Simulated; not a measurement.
## Magnetic state of SmClO from several starts

Wanted: the moments of SmClO and the energy of each order that was tried.

Calculated with an electronic-structure code; PBE with U = 6 eV on Sm f; plane-wave spin-polarised DFT, collinear, default PAW files, self-consistent single point.

Report form: the programs' logs are mostly left out.

The database entry behind the starting cell differs from later determinations by our own check (rounded inner coordinates), so it need not match the best structure at ambient conditions.

In doubt: a part-filled 4f shell, where there is one, can sit in one of many states, so energies may not be the lowest and differences between runs may mislead.

### Step 1. The structure

It takes space group P4/nmm (No. 129, tetragonal). Conventional cell: a = 3.982 Å, b = 3.982 Å, c = 6.721 Å, α = 90.00°, β = 90.00°, γ = 90.00°. Nearest to Sm lie 4 O at 2.30 Å and 6 Cl at 3.09 to 3.63 Å and 4 Sm at 3.63 Å. Cl has 6 Sm at 3.09 to 3.63 Å nearest. Nearest to O lie 4 Sm at 2.30 Å. Farther neighbours and most contacts between anions are not listed.

### Step 2. Start 1: ferro ++

The first start has every moment pointing the same way.

input.yaml

```yaml
crystal:
  lattice:
    - [3.982, 0.0, 0.0]
    - [0.0, 3.982, 0.0]
    - [0.0, 0.0, 6.721]
  atoms:
    - { symbol: Sm, position: [0.0, 0.5, 0.17], spin: 5.0 }
    - { symbol: Sm, position: [0.5, 0.0, 0.83], spin: 5.0 }
    - { symbol: Cl, position: [0.0, 0.5, 0.63] }
    - { symbol: Cl, position: [0.5, 0.0, 0.37] }
    - { symbol: O, position: [0.0, 0.0, 0.0] }
    - { symbol: O, position: [0.5, 0.5, 0.0] }
magnetization:
  spin_polarized: true
kpoints:
  mp_grid: { grid: [8, 8, 4] }
hamiltonian:
  xc: pbe
  hubbard: { sites: [{ species: Sm, l: f, u_eff: 6.0 }] }
scf:
  occupations: { method: fermi_dirac, width: 0.05 }
checkpoint:
  write: ground.run
  compress: false
  write_wavefunctions: false
  write_every: 100000
```

Run with:

```sh
$ dft run input.yaml --threads 4 --pin off --max-ram 8192MiB --backend cpu --events-out ev --progress --plain --runs-dir out
```

It took 60 s on 4 threads of Arm Neoverse V1, shared host; peak memory 0.86 GiB; 3.8 min of CPU time.

Site moment by atom:

| atom | site moment (μB) |
| --- | --- |
| Sm1 | 4.86 |
| Sm2 | 4.86 |
| Cl3 | -0.01 |
| Cl4 | -0.01 |
| O5 | -0.05 |
| O6 | -0.05 |

The run ends ferromagnetic, with moments up to 4.86 μB.

### Step 3. Start 2: antiferro q=(1/2,1/2,0) +−+−

Wavevectors q are in fractions of the reciprocal vectors of the first cell as typed.

Opposed moments come next; the k mesh has the same density, so that energies compare.

The shells start from the occupation matrices of the lowest run so far, in the hope that the orders share one orbital state.

The cell is doubled to 12 atoms to hold this order.

input.yaml

```yaml
crystal:
  lattice:
    - [7.964, 0.0, 0.0]
    - [3.982, 3.982, 0.0]
    - [0.0, 0.0, 6.721]
  atoms:
    - { symbol: Sm, position: [0.75, 0.5, 0.17], spin: 5.0 }
    - { symbol: Sm, position: [0.25, 0.5, 0.17], spin: -5.0 }
    - { symbol: Sm, position: [0.25, 0.0, 0.83], spin: 5.0 }
    - { symbol: Sm, position: [0.75, 0.0, 0.83], spin: -5.0 }
    - { symbol: Cl, position: [0.75, 0.5, 0.63] }
    - { symbol: Cl, position: [0.25, 0.5, 0.63] }
    - { symbol: Cl, position: [0.25, 0.0, 0.37] }
    - { symbol: Cl, position: [0.75, 0.0, 0.37] }
    - { symbol: O, position: [0.0, 0.0, 0.0] }
    - { symbol: O, position: [0.5, 0.0, 0.0] }
    - { symbol: O, position: [0.0, 0.5, 0.0] }
    - { symbol: O, position: [0.5, 0.5, 0.0] }
magnetization:
  spin_polarized: true
kpoints:
  mp_grid: { grid: [4, 8, 4] }
hamiltonian:
  xc: pbe
  hubbard:
    occupation_matrices:
      a0_more:
        matrix:
          - [0.4745, 0.0695, -0.0695, 0.0, 0.0353, 0.3345, 0.3345]
          - [0.0695, 0.974, -0.0021, 0.1029, -0.0049, -0.0392, -0.0501]
          - [-0.0695, -0.0021, 0.974, 0.1029, 0.0049, 0.0501, 0.0392]
          - [0.0, 0.1029, 0.1029, 0.0644, 0.0, -0.0489, 0.0489]
          - [0.0353, -0.0049, 0.0049, 0.0, 0.9926, -0.0227, -0.0227]
          - [0.3345, -0.0392, 0.0501, -0.0489, -0.0227, 0.777, -0.2124]
          - [0.3345, -0.0501, 0.0392, 0.0489, -0.0227, -0.2124, 0.777]
      a0_less:
        matrix:
          - [0.0103, -0.0001, 0.0001, 0.0, 0.0, -0.0005, -0.0005]
          - [-0.0001, 0.0058, 0.0, -0.0002, 0.0001, -0.0015, 0.0001]
          - [0.0001, 0.0, 0.0058, -0.0002, -0.0001, -0.0001, 0.0015]
          - [0.0, -0.0002, -0.0002, 0.0186, 0.0, -0.0001, 0.0001]
          - [0.0, 0.0001, -0.0001, 0.0, 0.0086, -0.0001, -0.0001]
          - [-0.0005, -0.0015, -0.0001, -0.0001, -0.0001, 0.0107, 0.0003]
          - [-0.0005, 0.0001, 0.0015, 0.0001, -0.0001, 0.0003, 0.0107]
      a1_more:
        matrix:
          - [0.4745, -0.0695, 0.0695, 0.0, 0.0353, -0.3345, -0.3345]
          - [-0.0695, 0.974, -0.0021, -0.1029, 0.0049, -0.0392, -0.0501]
          - [0.0695, -0.0021, 0.974, -0.1029, -0.0049, 0.0501, 0.0392]
          - [0.0, -0.1029, -0.1029, 0.0644, 0.0, 0.0489, -0.0489]
          - [0.0353, 0.0049, -0.0049, 0.0, 0.9926, 0.0227, 0.0227]
          - [-0.3345, -0.0392, 0.0501, 0.0489, 0.0227, 0.777, -0.2124]
          - [-0.3345, -0.0501, 0.0392, -0.0489, 0.0227, -0.2124, 0.777]
      a1_less:
        matrix:
          - [0.0103, 0.0001, -0.0001, 0.0, 0.0, 0.0005, 0.0005]
          - [0.0001, 0.0058, 0.0, 0.0002, -0.0001, -0.0015, 0.0001]
          - [-0.0001, 0.0, 0.0058, 0.0002, 0.0001, -0.0001, 0.0015]
          - [0.0, 0.0002, 0.0002, 0.0186, 0.0, 0.0001, -0.0001]
          - [0.0, -0.0001, 0.0001, 0.0, 0.0086, 0.0001, 0.0001]
          - [0.0005, -0.0015, -0.0001, 0.0001, 0.0001, 0.0107, 0.0003]
          - [0.0005, 0.0001, 0.0015, -0.0001, 0.0001, 0.0003, 0.0107]
    sites:
      - { site: 0, l: f, u_eff: 6.0, starting_ns: [{ spin: up, occupation_matrix: a0_more }, { spin: down, occupation_matrix: a0_less }] }
      - { site: 1, l: f, u_eff: 6.0, starting_ns: [{ spin: up, occupation_matrix: a0_less }, { spin: down, occupation_matrix: a0_more }] }
      - { site: 2, l: f, u_eff: 6.0, starting_ns: [{ spin: up, occupation_matrix: a1_more }, { spin: down, occupation_matrix: a1_less }] }
      - { site: 3, l: f, u_eff: 6.0, starting_ns: [{ spin: up, occupation_matrix: a1_less }, { spin: down, occupation_matrix: a1_more }] }
scf:
  occupations: { method: fermi_dirac, width: 0.05 }
  lower_state_search: "off"
checkpoint:
  write: ground.run
  compress: false
  write_wavefunctions: false
  write_every: 100000
output:
  write_density: true
  write_potential: true
  elf: true
  volumetric_format: npy
```

The job ended after 97 s (4 threads; peak memory 1.4 GiB; 6.4 min of CPU time).

Site moment by atom:

| atom | site moment (μB) |
| --- | --- |
| Sm1 | 4.86 |
| Sm2 | -4.86 |
| Sm3 | 4.86 |
| Sm4 | -4.86 |
| Cl5 | 0.00 |
| Cl6 | 0.00 |
| Cl7 | 0.00 |
| Cl8 | 0.00 |
| O9 | 0.00 |
| O10 | 0.00 |
| O11 | 0.00 |
| O12 | 0.00 |

The run ends antiferromagnetic, with moments up to 4.86 μB, 0.149 meV an atom below the first run in free energy.

### Step 4. Order 3, typed as antiferro q=(0,0,1/2) +−−+

The density is converged from the given moments; the state reached depends on that start.

To compare like with like, the orbital state of the lowest run so far is carried over.

This order needs a doubled cell of 12 atoms.

This run holds the same structure in another cell (a 7.964 → 3.982 Å, b 5.631 → 3.982 Å, c 6.721 → 13.442 Å, γ 45.0 → 90.0°).

input.yaml

```yaml
crystal:
  lattice:
    - [3.982, 0.0, 0.0]
    - [0.0, 3.982, 0.0]
    - [0.0, 0.0, 13.442]
  atoms:
    - { symbol: Sm, position: [0.0, 0.5, 0.085], spin: 5.0 }
    - { symbol: Sm, position: [0.0, 0.5, 0.585], spin: -5.0 }
    - { symbol: Sm, position: [0.5, 0.0, 0.415], spin: -5.0 }
    - { symbol: Sm, position: [0.5, 0.0, 0.915], spin: 5.0 }
    - { symbol: Cl, position: [0.0, 0.5, 0.315] }
    - { symbol: Cl, position: [0.0, 0.5, 0.815] }
    - { symbol: Cl, position: [0.5, 0.0, 0.185] }
    - { symbol: Cl, position: [0.5, 0.0, 0.685] }
    - { symbol: O, position: [0.0, 0.0, 0.0] }
    - { symbol: O, position: [0.0, 0.0, 0.5] }
    - { symbol: O, position: [0.5, 0.5, 0.0] }
    - { symbol: O, position: [0.5, 0.5, 0.5] }
magnetization:
  spin_polarized: true
kpoints:
  mp_grid: { grid: [8, 8, 2] }
hamiltonian:
  xc: pbe
  hubbard:
    occupation_matrices:
      a0_more:
        matrix:
          - [0.4792, 0.0757, -0.0757, 0.0, 0.0418, 0.3333, 0.3333]
          - [0.0757, 0.9736, 0.0011, 0.0964, -0.0063, -0.0444, -0.0533]
          - [-0.0757, 0.0011, 0.9736, 0.0964, 0.0063, 0.0533, 0.0444]
          - [0.0, 0.0964, 0.0964, 0.0605, 0.0, -0.0423, 0.0423]
          - [0.0418, -0.0063, 0.0063, 0.0, 0.9916, -0.027, -0.027]
          - [0.3333, -0.0444, 0.0533, -0.0423, -0.027, 0.7774, -0.2134]
          - [0.3333, -0.0533, 0.0444, 0.0423, -0.027, -0.2134, 0.7774]
      a0_less:
        matrix:
          - [0.0103, -0.0001, 0.0001, 0.0, 0.0, -0.0005, -0.0005]
          - [-0.0001, 0.0057, 0.0, -0.0002, 0.0001, -0.0015, 0.0]
          - [0.0001, 0.0, 0.0057, -0.0002, -0.0001, 0.0, 0.0015]
          - [0.0, -0.0002, -0.0002, 0.0185, 0.0, -0.0001, 0.0001]
          - [0.0, 0.0001, -0.0001, 0.0, 0.0086, -0.0001, -0.0001]
          - [-0.0005, -0.0015, 0.0, -0.0001, -0.0001, 0.0109, 0.0003]
          - [-0.0005, 0.0, 0.0015, 0.0001, -0.0001, 0.0003, 0.0109]
      a1_more:
        matrix:
          - [0.4792, -0.0757, 0.0757, 0.0, 0.0418, -0.3333, -0.3333]
          - [-0.0757, 0.9736, 0.0011, -0.0964, 0.0063, -0.0444, -0.0533]
          - [0.0757, 0.0011, 0.9736, -0.0964, -0.0063, 0.0533, 0.0444]
          - [0.0, -0.0964, -0.0964, 0.0605, 0.0, 0.0423, -0.0423]
          - [0.0418, 0.0063, -0.0063, 0.0, 0.9916, 0.027, 0.027]
          - [-0.3333, -0.0444, 0.0533, 0.0423, 0.027, 0.7774, -0.2134]
          - [-0.3333, -0.0533, 0.0444, -0.0423, 0.027, -0.2134, 0.7774]
      a1_less:
        matrix:
          - [0.0103, 0.0001, -0.0001, 0.0, 0.0, 0.0005, 0.0005]
          - [0.0001, 0.0057, 0.0, 0.0002, -0.0001, -0.0015, 0.0]
          - [-0.0001, 0.0, 0.0057, 0.0002, 0.0001, 0.0, 0.0015]
          - [0.0, 0.0002, 0.0002, 0.0185, 0.0, 0.0001, -0.0001]
          - [0.0, -0.0001, 0.0001, 0.0, 0.0086, 0.0001, 0.0001]
          - [0.0005, -0.0015, 0.0, 0.0001, 0.0001, 0.0109, 0.0003]
          - [0.0005, 0.0, 0.0015, -0.0001, 0.0001, 0.0003, 0.0109]
    sites:
      - { site: 0, l: f, u_eff: 6.0, starting_ns: [{ spin: up, occupation_matrix: a0_more }, { spin: down, occupation_matrix: a0_less }] }
      - { site: 1, l: f, u_eff: 6.0, starting_ns: [{ spin: up, occupation_matrix: a0_less }, { spin: down, occupation_matrix: a0_more }] }
      - { site: 2, l: f, u_eff: 6.0, starting_ns: [{ spin: up, occupation_matrix: a1_less }, { spin: down, occupation_matrix: a1_more }] }
      - { site: 3, l: f, u_eff: 6.0, starting_ns: [{ spin: up, occupation_matrix: a1_more }, { spin: down, occupation_matrix: a1_less }] }
scf:
  occupations: { method: fermi_dirac, width: 0.05 }
  lower_state_search: "off"
checkpoint:
  write: ground.run
  compress: false
  write_wavefunctions: false
  write_every: 100000
```

The job ended after 1.8 min (4 threads; peak memory 1.5 GiB).

Site moment by atom:

| atom | site moment (μB) |
| --- | --- |
| Sm1 | 4.86 |
| Sm2 | -4.86 |
| Sm3 | -4.86 |
| Sm4 | 4.86 |
| Cl5 | 0.01 |
| Cl6 | -0.01 |
| Cl7 | -0.01 |
| Cl8 | 0.01 |
| O9 | -0.05 |
| O10 | 0.05 |
| O11 | -0.05 |
| O12 | 0.05 |

The run ends antiferromagnetic, with moments up to 4.86 μB, 0.0699 meV an atom above the first run in free energy.

### Step 5. Order 4, typed as antiferro +−

To compare like with like, the orbital state of the lowest run so far is carried over.

input.yaml, as its differences from that of step 4:

```diff
@@ -4,16 +4,10 @@
     - [0.0, 3.982, 0.0]
-    - [0.0, 0.0, 13.442]
+    - [0.0, 0.0, 6.721]
   atoms:
-    - { symbol: Sm, position: [0.0, 0.5, 0.085], spin: 5.0 }
-    - { symbol: Sm, position: [0.0, 0.5, 0.585], spin: -5.0 }
-    - { symbol: Sm, position: [0.5, 0.0, 0.415], spin: -5.0 }
-    - { symbol: Sm, position: [0.5, 0.0, 0.915], spin: 5.0 }
-    - { symbol: Cl, position: [0.0, 0.5, 0.315] }
-    - { symbol: Cl, position: [0.0, 0.5, 0.815] }
-    - { symbol: Cl, position: [0.5, 0.0, 0.185] }
-    - { symbol: Cl, position: [0.5, 0.0, 0.685] }
+    - { symbol: Sm, position: [0.0, 0.5, 0.17], spin: 5.0 }
+    - { symbol: Sm, position: [0.5, 0.0, 0.83], spin: -5.0 }
+    - { symbol: Cl, position: [0.0, 0.5, 0.63] }
+    - { symbol: Cl, position: [0.5, 0.0, 0.37] }
     - { symbol: O, position: [0.0, 0.0, 0.0] }
-    - { symbol: O, position: [0.0, 0.0, 0.5] }
     - { symbol: O, position: [0.5, 0.5, 0.0] }
-    - { symbol: O, position: [0.5, 0.5, 0.5] }
 magnetization:
@@ -21,3 +15,3 @@
 kpoints:
-  mp_grid: { grid: [8, 8, 2] }
+  mp_grid: { grid: [8, 8, 4] }
 hamiltonian:
@@ -64,5 +58,3 @@
       - { site: 0, l: f, u_eff: 6.0, starting_ns: [{ spin: up, occupation_matrix: a0_more }, { spin: down, occupation_matrix: a0_less }] }
-      - { site: 1, l: f, u_eff: 6.0, starting_ns: [{ spin: up, occupation_matrix: a0_less }, { spin: down, occupation_matrix: a0_more }] }
-      - { site: 2, l: f, u_eff: 6.0, starting_ns: [{ spin: up, occupation_matrix: a1_less }, { spin: down, occupation_matrix: a1_more }] }
-      - { site: 3, l: f, u_eff: 6.0, starting_ns: [{ spin: up, occupation_matrix: a1_more }, { spin: down, occupation_matrix: a1_less }] }
+      - { site: 1, l: f, u_eff: 6.0, starting_ns: [{ spin: up, occupation_matrix: a1_less }, { spin: down, occupation_matrix: a1_more }] }
 scf:
```

The job ended after 58 s (4 threads; peak memory 0.89 GiB; 3.8 min of CPU time).

The run ends antiferromagnetic, with moments up to 4.86 μB, 0.182 meV an atom above the first run in free energy.

### Step 6. Start 5: antiferro q=(0,1/2,0) +−+−

The shells start from the occupation matrices of the lowest run so far, in the hope that the orders share one orbital state.

This order needs a doubled cell of 12 atoms.

input.yaml, as its differences from that of step 5:

```diff
@@ -3,11 +3,17 @@
     - [3.982, 0.0, 0.0]
-    - [0.0, 3.982, 0.0]
+    - [0.0, 7.964, 0.0]
     - [0.0, 0.0, 6.721]
   atoms:
-    - { symbol: Sm, position: [0.0, 0.5, 0.17], spin: 5.0 }
-    - { symbol: Sm, position: [0.5, 0.0, 0.83], spin: -5.0 }
-    - { symbol: Cl, position: [0.0, 0.5, 0.63] }
+    - { symbol: Sm, position: [0.0, 0.25, 0.17], spin: 5.0 }
+    - { symbol: Sm, position: [0.0, 0.75, 0.17], spin: -5.0 }
+    - { symbol: Sm, position: [0.5, 0.0, 0.83], spin: 5.0 }
+    - { symbol: Sm, position: [0.5, 0.5, 0.83], spin: -5.0 }
+    - { symbol: Cl, position: [0.0, 0.25, 0.63] }
+    - { symbol: Cl, position: [0.0, 0.75, 0.63] }
     - { symbol: Cl, position: [0.5, 0.0, 0.37] }
+    - { symbol: Cl, position: [0.5, 0.5, 0.37] }
     - { symbol: O, position: [0.0, 0.0, 0.0] }
-    - { symbol: O, position: [0.5, 0.5, 0.0] }
+    - { symbol: O, position: [0.0, 0.5, 0.0] }
+    - { symbol: O, position: [0.5, 0.25, 0.0] }
+    - { symbol: O, position: [0.5, 0.75, 0.0] }
 magnetization:
@@ -15,3 +21,3 @@
 kpoints:
-  mp_grid: { grid: [8, 8, 4] }
+  mp_grid: { grid: [8, 4, 4] }
 hamiltonian:
@@ -58,3 +64,5 @@
       - { site: 0, l: f, u_eff: 6.0, starting_ns: [{ spin: up, occupation_matrix: a0_more }, { spin: down, occupation_matrix: a0_less }] }
-      - { site: 1, l: f, u_eff: 6.0, starting_ns: [{ spin: up, occupation_matrix: a1_less }, { spin: down, occupation_matrix: a1_more }] }
+      - { site: 1, l: f, u_eff: 6.0, starting_ns: [{ spin: up, occupation_matrix: a0_less }, { spin: down, occupation_matrix: a0_more }] }
+      - { site: 2, l: f, u_eff: 6.0, starting_ns: [{ spin: up, occupation_matrix: a1_more }, { spin: down, occupation_matrix: a1_less }] }
+      - { site: 3, l: f, u_eff: 6.0, starting_ns: [{ spin: up, occupation_matrix: a1_less }, { spin: down, occupation_matrix: a1_more }] }
 scf:
```

Elapsed: 2.8 min, on 4 threads; peak memory 2 GiB.

The run ends antiferromagnetic, with moments up to 4.86 μB.

### Step 7. Run 6 (antiferro q=(0,0,1/2) +−+−)

The shells start from the occupation matrices of the lowest run so far, in the hope that the orders share one orbital state.

The cell is doubled to 12 atoms to hold this order.

input.yaml, as its differences from that of step 6:

```diff
@@ -3,17 +3,17 @@
     - [3.982, 0.0, 0.0]
-    - [0.0, 7.964, 0.0]
-    - [0.0, 0.0, 6.721]
+    - [0.0, 3.982, 0.0]
+    - [0.0, 0.0, 13.442]
   atoms:
-    - { symbol: Sm, position: [0.0, 0.25, 0.17], spin: 5.0 }
-    - { symbol: Sm, position: [0.0, 0.75, 0.17], spin: -5.0 }
-    - { symbol: Sm, position: [0.5, 0.0, 0.83], spin: 5.0 }
-    - { symbol: Sm, position: [0.5, 0.5, 0.83], spin: -5.0 }
-    - { symbol: Cl, position: [0.0, 0.25, 0.63] }
-    - { symbol: Cl, position: [0.0, 0.75, 0.63] }
-    - { symbol: Cl, position: [0.5, 0.0, 0.37] }
-    - { symbol: Cl, position: [0.5, 0.5, 0.37] }
+    - { symbol: Sm, position: [0.0, 0.5, 0.085], spin: 5.0 }
+    - { symbol: Sm, position: [0.0, 0.5, 0.585], spin: -5.0 }
+    - { symbol: Sm, position: [0.5, 0.0, 0.415], spin: 5.0 }
+    - { symbol: Sm, position: [0.5, 0.0, 0.915], spin: -5.0 }
+    - { symbol: Cl, position: [0.0, 0.5, 0.315] }
+    - { symbol: Cl, position: [0.0, 0.5, 0.815] }
+    - { symbol: Cl, position: [0.5, 0.0, 0.185] }
+    - { symbol: Cl, position: [0.5, 0.0, 0.685] }
     - { symbol: O, position: [0.0, 0.0, 0.0] }
-    - { symbol: O, position: [0.0, 0.5, 0.0] }
-    - { symbol: O, position: [0.5, 0.25, 0.0] }
-    - { symbol: O, position: [0.5, 0.75, 0.0] }
+    - { symbol: O, position: [0.0, 0.0, 0.5] }
+    - { symbol: O, position: [0.5, 0.5, 0.0] }
+    - { symbol: O, position: [0.5, 0.5, 0.5] }
 magnetization:
@@ -21,3 +21,3 @@
 kpoints:
-  mp_grid: { grid: [8, 4, 4] }
+  mp_grid: { grid: [8, 8, 2] }
 hamiltonian:
```

Run time: 72 s. Hardware: 4 threads; peak memory 1.5 GiB.

The run ends antiferromagnetic, with moments up to 4.86 μB, 0.120 meV an atom above the first run in free energy.

(Part 1 of 2 ends here.)

[Logs and program files are shortened in this print: banners, set-up blocks, solver, clock and traceback lines can be left out without a mark of their own.]

[Logs are printed without paths, hosts, clocks, repeated set-up lines and the standing remarks that a program may print on its own settings, such as how far it seeks lower states.]

[Hosts, paths, dates, database ids (printed as entryN), source tags and the programs' standing remarks are cut or masked in the printed files.]

[Where a cell is said to come from a database of computed structures, the database is the Materials Project.]
